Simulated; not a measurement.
# Kohn anomalies in CoSi2 (Fm-3m)

Wanted: frequencies of CoSi2 (Fm-3m) solved wavevector by wavevector at several smearings.

Program: an electronic-structure code. Level of theory: DFT PBE, scalar-relativistic, plane waves, PAW. Results are calculated unless marked as measured.

### Step 1. The structure

Symmetry: Fm-3m, No. 225, cubic system. Conventional cell: a = 5.356 Å, b = 5.356 Å, c = 5.356 Å, α = 90.00°, β = 90.00°, γ = 90.00°. Nearest to Co lie 8 Si at 2.32 Å. Nearest to Si lie 4 Co at 2.32 Å. Farther neighbours are not listed.

### Step 2. Relaxing cell and atoms

The structure is brought to rest under this functional.

Input file input.yaml:

```yaml
crystal:
  lattice:
    - [0.0, 2.678, 2.678]
    - [2.678, 0.0, 2.678]
    - [2.678, 2.678, 0.0]
  atoms:
    - { symbol: Co, position: [0.0, 0.0, 0.0] }
    - { symbol: Si, position: [0.25, 0.25, 0.25] }
    - { symbol: Si, position: [0.75, 0.75, 0.75] }
kpoints:
  mp_grid: { grid: [10, 10, 10] }
hamiltonian:
  xc: pbe
scf:
  occupations: { method: gaussian, width: 0.1 }
output:
  forces: true
  stress: true
  eigenvalues: true
relax:
  adjacent_minimum: "off"
  f_tol: 0.005
  max_steps: 80
  cell: { stress_tol: 0.05 }
```

Run with:

```
$ dft run input.yaml --threads 4 --pin off --max-ram 8192MiB --backend cpu --events-out ev --progress --plain --runs-dir out
```

Numbers of over 12 decimals in the logs are rounded to 6 here.

Output:

```text
[the first part of the log is left out]
  E_vxc        = -305.170593  (∫ρ·V_xc dr)
  E_paw        = -2541.393011  (= ΣΔE_a)
  E_vpaw       = -495.874918  (= ΣTr[D̂ρ^β])
  E_aug_tail   = 0.000158  (compensation charges beyond the density's cutoff)
  E_ewald      = -2316.908724
  E_smearing   = -0.003734  (= −TS)
  E_closure    = 0.000000  (closes the sum)
  Σ components = -6399.178637   (vs F -6399.178637, Δ=0.00e0)
--- Forces (eV/Å), atoms counted from 1 ---
  atom   1  Co    -0.00000000     0.00000000     0.00000000
  atom   2  Si    -0.00000000     0.00000000     0.00000000
  atom   3  Si     0.00000000    -0.00000000    -0.00000000
  max |Σ_I F_I| component: 1.85e-17 eV/Å
--- Stress (GPa, compression-positive) ---
        0.001884      -0.000000      -0.000000
       -0.000000       0.001884      -0.000000
        0.000000      -0.000000       0.001884
  P = ⅓ Tr σ = 0.0019 GPa (0.019 kbar)
--- Band table (eV; the first three rows and the last of 47) ---
  k-point 0: bands = ["-81.9037", "-45.2184", "-45.2184", "-45.2184", "-0.2721", "8.7737", "8.7737", "8.7737", "10.9500", "10.9500", "13.5886", "16.2747", "16.2747", "16.2747", "16.2764", "16.2764", "16.2764"]
  k-point 1: bands = ["-81.9037", "-45.2186", "-45.2184", "-45.2184", "-0.1203", "8.3996", "8.8275", "8.8275", "10.9054", "10.9054", "13.6571", "14.6646", "15.3797", "15.3797", "17.1696", "17.1696", "18.0740"]
  k-point 2: bands = ["-81.9037", "-45.2192", "-45.2185", "-45.2185", "0.3308", "7.4431", "8.9690", "8.9690", "10.8232", "10.8232", "12.5875", "14.4936", "14.4936", "14.8088", "17.0096", "17.0096", "17.6874"]
  k-point 46: bands = ["-81.9036", "-45.2202", "-45.2198", "-45.2192", "4.4094", "5.1196", "6.4103", "7.3276", "10.3204", "10.7154", "10.9050", "11.3994", "12.1199", "15.7097", "17.4096", "17.8740", "20.4109"]
--- Relaxed structure (3 steps of the walk, 3 accepted, 1 SCFs on fresh bases) ---
  F+E_penalty+E_count = -6399.17863672 eV   max|allowed force component| = 1.511e-16 eV/Å   (the final SCF, on the basis selected at the relaxed cell)
  cell:  # Å, volume = 38.4901 Å³
    - [0, 2.679824, 2.679824]
    - [2.679824, 0, 2.679824]
    - [2.679824, 2.679824, 0]
  atoms:
    - { symbol: Co, position: [0, 0, 0] }
    - { symbol: Si, position: [0.25, 0.25, 0.25] }
    - { symbol: Si, position: [0.750000, 0.750000, 0.750000] }
```

It took 3.9 s on 4 threads of Arm Neoverse N1, shared host; peak memory 0.35 GiB.

This run has no spin polarisation, although Co can carry a moment.

Little changed from the start: no atom moved by 0.005 Å and no cell edge by 0.1 %.

Numbers from this step:

| Quantity | Value |
| --- | --- |
| pressure | 0.001884 GPa |
| volume per atom | 12.83 Å³ |
| metallic on mesh | yes |
| gap on the k-mesh | 0 eV |

The largest force is now zero by symmetry and the largest stress component 0.0019 GPa, small enough for phonons.

### Step 3. Wavevectors along a line: Fermi–Dirac smearing of 0.1 eV

Each wavevector is solved by itself, so no interpolation smooths a dip of the branch.

Input file input.yaml:

```yaml
crystal:
  lattice:
    - [0.0, 2.6798236004, 2.6798236004]
    - [2.6798236004, 0.0, 2.6798236004]
    - [2.6798236004, 2.6798236004, 0.0]
  atoms:
    - { symbol: Co, position: [0.0, 0.0, 0.0] }
    - { symbol: Si, position: [0.25, 0.25, 0.25] }
    - { symbol: Si, position: [0.75, 0.75, 0.75] }
kpoints:
  mp_grid: { grid: [12, 12, 12] }
hamiltonian:
  xc: pbe
scf:
  occupations: { method: fermi_dirac, width: 0.1 }
output:
  eigenvalues: true
phonons:
  method: dfpt
  qpoints:
    - [0, 0, 0]
    - [0.083333333, 0.0, 0.083333333]
    - [0.166666667, 0.0, 0.166666667]
    - [0.25, 0.0, 0.25]
    - [0.333333333, 0.0, 0.333333333]
    - [0.416666667, 0.0, 0.416666667]
    - [0.5, 0.0, 0.5]
```

Output:

```text
The run solves and reports these wavevectors of phonons.qpoints, in the list's order, at another value: [0.083333333, 0.0, 0.083333333] as [0.083333, 0.0, 0.083333], [0.166666667, 0.0, 0.166666667] as [0.166667, 0.0, 0.166667], [0.333333333, 0.0, 0.333333333] as [0.333333, 0.0, 0.333333], [0.416666667, 0.0, 0.416666667] as [0.416667, 0.0, 0.416667].
[...]
Crystal: 3 atoms, lattice volume = 38.490 Å³
Basis set: ecut = 420 eV, 749 PW (Γ), exchange–correlation on 54×54×54 points (8 copies of the dense FFT grid, shifted against one another)
Bands: 17, of which v1, the nominal top of the filled ones, is band 13 counted from 1 (12 counted from 0)
Symmetry: 48 space group operations
k-points: 72 of 1728
[...]
SCF iter   1: F=—  HF=-6399.193767 eV  |F-HF|=—  |Δ(HF+E_count)|=         —  Δρ=6.65e-3  dr2=1.70e-2  ethr=1.77e-3  ⟨swp⟩=5.1  Hψ=6279  notcnv=0
[...]
SCF iter  11: F=-6399.192754 eV  HF=-6399.192754 eV  |F-HF|=2.73e-12  |Δ(HF+E_count)|=  2.73e-12  Δρ=2.81e-8  dr2=1.20e-13  ethr=1.00e-12  ⟨swp⟩=5.1  Hψ=4727  notcnv=0
SCF 1 converged in 11 iterations: F = -6399.192754 eV  dr2 = 1.20e-13
[...]
NSCF: frozen V_eff on 72 k-points
[...]
DFPT response loops at q = (0, 0, 0) (fractional): preconditioner auto → Kerker (q_TF=auto, 2.539 Å⁻¹) (partly filled bands, converged f_vac=0.000); β = 1.00, the filter's whole step (`scf.mixing.beta` (0.50) is not read by the response loops under this deck's `scf.mixing.preconditioner`; to damp them name `kerker` or `kerker_dos`, under which they read `scf.mixing.beta`, and type it under 1.00, their step now; both keys bind the ground state too); Broyden in place of MSR1
[...]
SCF converged after 11 iterations
Free energy (F): -6399.192754 eV
[...]
Internal energy: -6399.157966 eV  (E = F + TS)
E sigma→0 (E₀):  -6399.175360 eV
Entropy (-TS):   -0.034788 eV (-11.596 meV/atom)
Fermi energy:    12.846659 eV
[...]
--- Band table (eV; the first three rows and the last of 72) ---
  k-point 0: bands = [... 9 lower, 10.9505, 13.5876, 16.2745, 16.2745, 16.2745, 16.2768, 16.2768, 16.2768]
  k-point 1: bands = [... 9 lower, 10.9186, 13.6763, 14.8556, 15.5261, 15.5261, 17.0451, 17.0451, 17.7939]
  k-point 2: bands = [... 9 lower, 10.8484, 13.0235, 14.6243, 14.7925, 14.7925, 17.1779, 17.1779, 17.8714]
  k-point 71: bands = [... 9 lower, 10.5581, 10.9065, 11.4052, 12.1774, 16.4796, 16.4796, 18.6777, 19.4535]
--- Phonons (Γ-DFPT): 2 representative perturbations + reference (Σ response iterations 6) ---
  ASR residual: 2.215e-4 → 0.000e0 eV/Å²; symmetrization residual: 1.997e-6 eV/Å²
  ASR residual per site (eV/Å²): 2.22e-4 4.68e-7 4.68e-7
  Γ frequencies (cm⁻¹): 0.00 0.00 0.00 325.93 325.93 325.93 330.41 330.41 330.41
  non-analytic LO–TO correction: not included (Born effective charges unavailable; polar crystals: no LO–TO splitting at Γ)
--- Phonons (arbitrary-q DFPT): 7 explicit q-points ---
  q = [0, 0, 0] (of the zone-centre solve; hermiticity 3.46e-7, symmetrization 9.24e-13): -0.00 0.00 0.00 325.93 325.93 325.93 330.41 330.41 330.41
  q = [0.083333, 0, 0.083333] (4 solved perturbations in 1608 linear systems a pass and spin channel, the states on 510 of 1728 k-point pairs; hermiticity 3.15e-7, symmetrization 2.06e-11): 43.40 43.40 71.12 314.34 314.34 327.65 334.66 341.18 341.18
[...]
sum rule: each row above includes the acoustic sum rule's correction from the zone centre's row sums; it moved no ω² by more than (1.01 cm⁻¹)²
```

The job ended after 4.5 min (4 threads; peak memory 1.1 GiB).

Reading the cycles: dr2 is the Hartree energy of the density residual (eV), the measure of convergence; HF is the Harris–Foulkes estimate of the energy, which meets the free energy F at convergence.

Each wavevector solved by linear response. Table of frequency by |q| along the line:

```csv
|q| along the line (Å⁻¹),mode 1 = mode 2 (cm⁻¹),mode 3 (cm⁻¹),mode 4 = mode 5 (cm⁻¹),mode 6 (cm⁻¹),mode 7 (cm⁻¹),mode 8 (cm⁻¹),mode 9 (cm⁻¹)
0.000,0,0,326,326,330,330,330
0.195,43.4,71.1,314,328,335,341,341
0.391,83,136,300,318,346,352,352
0.586,118,196,289,304,362,362,362
0.781,148,243,279,283,369,369,372
0.977,170,264,272,273,369,373,373
1.172,180,258,269,283,370,374,374
```

### Step 4. Phonons along a line: Fermi–Dirac smearing of 0.25 eV

Each wavevector is solved by itself, so no interpolation smooths a dip of the branch.

input.yaml, as its differences from that of step 3:

```diff
@@ -14,3 +14,3 @@
 scf:
-  occupations: { method: fermi_dirac, width: 0.1 }
+  occupations: { method: fermi_dirac, width: 0.25 }
 output:
```

Wider smearing eases the sum over k-points of a metal but moves the result away from its zero-temperature value.

Output:

```text
band count auto-derived: 18 (N_el = 25.0; filled up to band 13; 17 by the electrons, moments and atoms)
[...]
Crystal: 3 atoms, lattice volume = 38.490 Å³
Basis set: ecut = 420 eV, 749 PW (Γ), exchange–correlation on 54×54×54 points (8 copies of the dense FFT grid, shifted against one another)
Bands: 18, of which v1, the nominal top of the filled ones, is band 13 counted from 1 (12 counted from 0)
[... 1 set-up line as in the run before ...]
k-points: 72 of 1728
[...]
SCF iter   1: F=—  HF=-6399.292100 eV  |F-HF|=—  |Δ(HF+E_count)|=         —  Δρ=8.72e-3  dr2=2.89e-2  ethr=1.77e-3  ⟨swp⟩=5.0  Hψ=6358  notcnv=0
[...]
SCF iter  10: F=-6399.289699 eV  HF=-6399.289699 eV  |F-HF|=2.73e-12  |Δ(HF+E_count)|=  7.28e-12  Δρ=7.66e-8  dr2=1.50e-12  ethr=1.00e-12  ⟨swp⟩=4.6  Hψ=5391  notcnv=0
SCF 1 converged in 10 iterations: F = -6399.289699 eV  dr2 = 1.50e-12
[...]
WARN: eigensolver did not converge (k=13): 1 band(s) unlocked after 20 sweeps at ethr=1.07e-12 eV (storage-precision floor; scheduled 1.00e-12 eV) (lowest unlocked band 17, counted from 0; max residual 2.49e-6 eV among the unlocked bands, 2.49e-6 eV over every band; other slots of this pass that fall short are told together in one closing line; warning suppressed until the next SCF loop or pass starts)
[...]
SCF converged after 10 iterations
Free energy (F): -6399.289699 eV
[...]
Internal energy: -6399.053558 eV  (E = F + TS)
E sigma→0 (E₀):  -6399.171629 eV
Entropy (-TS):   -0.236141 eV (-78.714 meV/atom)
Fermi energy:    12.945612 eV
[...]
--- Band table (eV; the first three rows and the last of 72) ---
  k-point 0: bands = [... 9 lower, 10.9340, 13.5923, 16.2685, 16.2685, 16.2685, 16.2727, 16.2727, 16.2727, ... 1 higher]
  k-point 1: bands = [... 9 lower, 10.9023, 13.6769, 14.8523, 15.5206, 15.5206, 17.0404, 17.0404, 17.7896, ... 1 higher]
  k-point 2: bands = [... 9 lower, 10.8327, 13.0138, 14.6272, 14.7871, 14.7871, 17.1743, 17.1743, 17.8735, ... 1 higher]
  k-point 71: bands = [... 9 lower, 10.5468, 10.8901, 11.3876, 12.1614, 16.4759, 16.4759, 18.6758, 19.4512, ... 1 higher]
[...]
ASR residual: 1.241e-3 → 0.000e0 eV/Å²; symmetrization residual: 1.475e-6 eV/Å²
  ASR residual per site (eV/Å²): 1.24e-3 3.84e-5 3.84e-5
  Γ frequencies (cm⁻¹): 0.00 0.00 0.00 326.08 326.08 326.08 328.81 328.81 328.81
[...]
--- Phonons (arbitrary-q DFPT): 7 explicit q-points ---
[...]
```

Elapsed: 4.8 min, on 4 threads; peak memory 1.1 GiB; 19 min of CPU time.

Each wavevector solved by linear response. Frequency against |q| along the line:

```csv
|q| along the line (Å⁻¹),mode 1 = mode 2 (cm⁻¹),mode 3 (cm⁻¹),mode 4 = mode 5 (cm⁻¹),mode 6 (cm⁻¹),mode 7 (cm⁻¹),mode 8 (cm⁻¹),mode 9 (cm⁻¹)
0.000,0,0,326,326,329,329,329
0.195,42.7,70.3,314,326,333,341,341
0.391,81.7,136,301,320,345,353,353
0.586,116,194,289,306,362,363,363
0.781,144,241,279,285,371,371,373
0.977,166,267,271,272,374,375,375
1.172,175,260,268,282,372,377,377
```

Against step 3 (now smearing width 0.25 eV), the free energy moves by -32.3 meV an atom.

### Step 5. Phonons along a line: Fermi–Dirac smearing of 0.04 eV

Each wavevector is solved by itself, so no interpolation smooths a dip of the branch.

input.yaml, as its differences from that of step 4:

```diff
@@ -14,3 +14,3 @@
 scf:
-  occupations: { method: fermi_dirac, width: 0.25 }
+  occupations: { method: fermi_dirac, width: 0.04 }
 output:
```

Narrower smearing comes nearer the zero-temperature value but asks more of the mesh.

Output:

```text
[...]
Crystal: 3 atoms, lattice volume = 38.490 Å³
Basis set: ecut = 420 eV, 749 PW (Γ), exchange–correlation on 54×54×54 points (8 copies of the dense FFT grid, shifted against one another)
Bands: 17, of which v1, the nominal top of the filled ones, is band 13 counted from 1 (12 counted from 0)
[... 1 set-up line as in the run before ...]
k-points: 72 of 1728
[...]
SCF iter   1: F=—  HF=-6399.179718 eV  |F-HF|=—  |Δ(HF+E_count)|=         —  Δρ=6.41e-3  dr2=1.58e-2  ethr=1.77e-3  ⟨swp⟩=5.7  Hψ=6442  notcnv=0
[...]
SCF iter  11: F=-6399.178836 eV  HF=-6399.178836 eV  |F-HF|=9.09e-13  |Δ(HF+E_count)|=  1.82e-12  Δρ=5.53e-8  dr2=7.39e-13  ethr=1.00e-12  ⟨swp⟩=5.0  Hψ=4517  notcnv=0
SCF 1 converged in 11 iterations: F = -6399.178836 eV  dr2 = 7.39e-13
[...]
SCF converged after 11 iterations
Free energy (F): -6399.178836 eV
[...]
Internal energy: -6399.173894 eV  (E = F + TS)
E sigma→0 (E₀):  -6399.176365 eV
Entropy (-TS):   -0.004943 eV (-1.648 meV/atom)
Fermi energy:    12.832793 eV
[...]
--- Band table (eV; the first three rows and the last of 72) ---
  k-point 0: bands = [... 9 lower, 10.9520, 13.5872, 16.2747, 16.2747, 16.2747, 16.2776, 16.2776, 16.2776]
  k-point 1: bands = [... 9 lower, 10.9200, 13.6762, 14.8560, 15.5267, 15.5267, 17.0456, 17.0456, 17.7943]
  k-point 2: bands = [... 9 lower, 10.8497, 13.0244, 14.6240, 14.7930, 14.7930, 17.1782, 17.1782, 17.8711]
  k-point 71: bands = [... 9 lower, 10.5593, 10.9081, 11.4068, 12.1788, 16.4799, 16.4799, 18.6779, 19.4536]
[...]
ASR residual: 3.362e-4 → 0.000e0 eV/Å²; symmetrization residual: 2.109e-6 eV/Å²
  ASR residual per site (eV/Å²): 3.36e-4 2.97e-6 2.97e-6
  Γ frequencies (cm⁻¹): 0.00 0.00 0.00 327.75 327.75 327.75 330.68 330.68 330.68
[...]
--- Phonons (arbitrary-q DFPT): 7 explicit q-points ---
[...]
```

It took 4.5 min on 4 threads; peak memory 1.1 GiB.

Each wavevector solved by linear response. Table of frequency by |q| along the line:

```csv
|q| along the line (Å⁻¹),mode 1 = mode 2 (cm⁻¹),mode 3 (cm⁻¹),mode 4 = mode 5 (cm⁻¹),mode 6 (cm⁻¹),mode 7 (cm⁻¹),mode 8 (cm⁻¹),mode 9 (cm⁻¹)
0.000,0,0,328,328,331,331,331
0.195,43.8,71.5,316,332,335,342,342
0.391,83.4,135,301,314,346,352,352
0.586,120,197,291,306,362,362,365
0.781,149,244,280,284,369,369,372
0.977,172,264,272,273,370,373,373
1.172,182,257,269,284,375,375,376
```

Against step 3 (now smearing width 0.04 eV), the free energy moves by +4.6 meV an atom.

### Step 6. Phonons along a line: Methfessel–Paxton smearing of 0.2 eV

Each wavevector is solved by itself, so no interpolation smooths a dip of the branch.

input.yaml, as its differences from that of step 5:

```diff
@@ -14,3 +14,3 @@
 scf:
-  occupations: { method: fermi_dirac, width: 0.04 }
+  occupations: { method: methfessel_paxton, width: 0.2 }
 output:
```

Output:

```text
[...]
Crystal: 3 atoms, lattice volume = 38.490 Å³
Basis set: ecut = 420 eV, 749 PW (Γ), exchange–correlation on 54×54×54 points (8 copies of the dense FFT grid, shifted against one another)
Bands: 17, of which v1, the nominal top of the filled ones, is band 13 counted from 1 (12 counted from 0)
[... 1 set-up line as in the run before ...]
k-points: 72 of 1728
[...]
SCF iter   1: F=—  HF=-6399.176664 eV  |F-HF|=—  |Δ(HF+E_count)|=         —  Δρ=6.40e-3  dr2=1.57e-2  ethr=1.77e-3  ⟨swp⟩=5.0  Hψ=6154  notcnv=0
[...]
SCF iter  11: F=-6399.175750 eV  HF=-6399.175750 eV  |F-HF|=1.82e-12  |Δ(HF+E_count)|=  1.82e-12  S|Δr|=    0.00e0  Δρ=6.48e-8  dr2=1.09e-12  ethr=1.00e-12  ⟨swp⟩=5.0  Hψ=4405  notcnv=0
SCF 1 converged in 11 iterations: F = -6399.175750 eV  dr2 = 1.09e-12
[...]
SCF converged after 11 iterations
Stability not checked: this state was not tested for a lower state beside it, because cold or Methfessel-Paxton smearing, or corrected tetrahedra, fill the levels in a way that the test cannot read (fill_not_monotonic; see scf.lower_state_search)
Free energy (F): -6399.175750 eV
[...]
Internal energy: -6399.178034 eV  (E = F + TS)
E sigma→0 (E₀):  -6399.176321 eV
Entropy (-TS):   0.002284 eV (0.761 meV/atom)
Fermi energy:    12.821280 eV
[...]
--- Band table (eV; the first three rows and the last of 72) ---
  k-point 0: bands = [... 9 lower, 10.9524, 13.5871, 16.2748, 16.2748, 16.2748, 16.2778, 16.2778, 16.2778]
  k-point 1: bands = [... 9 lower, 10.9205, 13.6763, 14.8561, 15.5268, 15.5268, 17.0457, 17.0457, 17.7944]
  k-point 2: bands = [... 9 lower, 10.8502, 13.0247, 14.6240, 14.7932, 14.7932, 17.1783, 17.1783, 17.8711]
  k-point 71: bands = [... 9 lower, 10.5595, 10.9085, 11.4073, 12.1792, 16.4801, 16.4801, 18.6779, 19.4537]
[...]
ASR residual: 4.595e-5 → 0.000e0 eV/Å²; symmetrization residual: 2.061e-6 eV/Å²
  ASR residual per site (eV/Å²): 4.60e-5 1.08e-6 1.08e-6
  Γ frequencies (cm⁻¹): 0.00 0.00 0.00 328.30 328.30 328.30 330.93 330.93 330.93
[...]
--- Phonons (arbitrary-q DFPT): 7 explicit q-points ---
[...]
```

Elapsed: 4.5 min, on 4 threads; peak memory 1.1 GiB.

Each wavevector solved by linear response. The frequency by |q| along the line:

```csv
|q| along the line (Å⁻¹),mode 1 = mode 2 (cm⁻¹),mode 3 (cm⁻¹),mode 4 = mode 5 (cm⁻¹),mode 6 (cm⁻¹),mode 7 (cm⁻¹),mode 8 (cm⁻¹),mode 9 (cm⁻¹)
0.000,0,0,328,328,331,331,331
0.195,43.9,71.6,316,334,336,342,342
0.391,83.6,136,301,314,347,353,353
0.586,120,197,291,305,361,361,363
0.781,149,245,280,284,369,369,373
0.977,172,264,272,273,368,373,373
1.172,182,258,269,285,374,374,375
```

Against step 3 (now occupations Methfessel-Paxton and smearing width 0.2 eV), the free energy moves by +5.7 meV an atom.

### Step 7. The lowest branch at each setting

The lowest frequency by |q| along the line:

```csv
|q| along the line (Å⁻¹),"fermi dirac 0.1 eV, k 12x12x12 (cm⁻¹)","fermi dirac 0.25 eV, k 12x12x12 (cm⁻¹)","fermi dirac 0.04 eV, k 12x12x12 (cm⁻¹)","methfessel paxton 0.2 eV, k 12x12x12 (cm⁻¹)"
0.000,0,0,0,0
0.195,43.4,42.7,43.8,43.9
0.391,83,81.7,83.4,83.6
0.586,118,116,120,120
0.781,148,144,149,149
0.977,170,166,172,172
1.172,180,175,182,182
```

### Step 8. Results

```yaml
phonon_run_of_the_rows_without_a_label_of_their_own: PBE, k 12×12×12
lowest_branch_at_the_last_solved_point_fermi_dirac_0p1_ev: 180 cm⁻¹ at |q| = 1.17 Å⁻¹
lowest_branch_at_the_last_solved_point_fermi_dirac_0p25_ev: 175 cm⁻¹ at |q| = 1.17 Å⁻¹
lowest_branch_at_the_last_solved_point_fermi_dirac_0p04_ev: 182 cm⁻¹ at |q| = 1.17 Å⁻¹
lowest_branch_at_the_last_solved_point_methfessel_paxton_0p2_ev: 182 cm⁻¹ at |q| = 1.17 Å⁻¹
```

In words: No branch softens by more than 4 % of the top frequency as the smearing narrows, so no anomaly that hangs on the smearing shows at these points. The line holds 7 wavevectors, so a narrow dip between them would be missed. Between Fermi–Dirac 0.25 eV and Fermi–Dirac 0.04 eV the largest change, with modes counted by rank of frequency, is in mode 1 at |q| = 1.17 Å⁻¹, from 175 to 182 cm⁻¹. Where branches cross, a count by rank can hide a softening. At the narrowest width the k mesh may not resolve the Fermi surface, so part of the change can be mesh noise.

[Logs are printed without paths, hosts, clocks, repeated set-up lines and the standing remarks that a program may print on its own settings, such as how far it seeks lower states.]

[Hosts, paths, dates, database ids (printed as entryN), source tags and the programs' standing remarks are cut or masked in the printed files.]
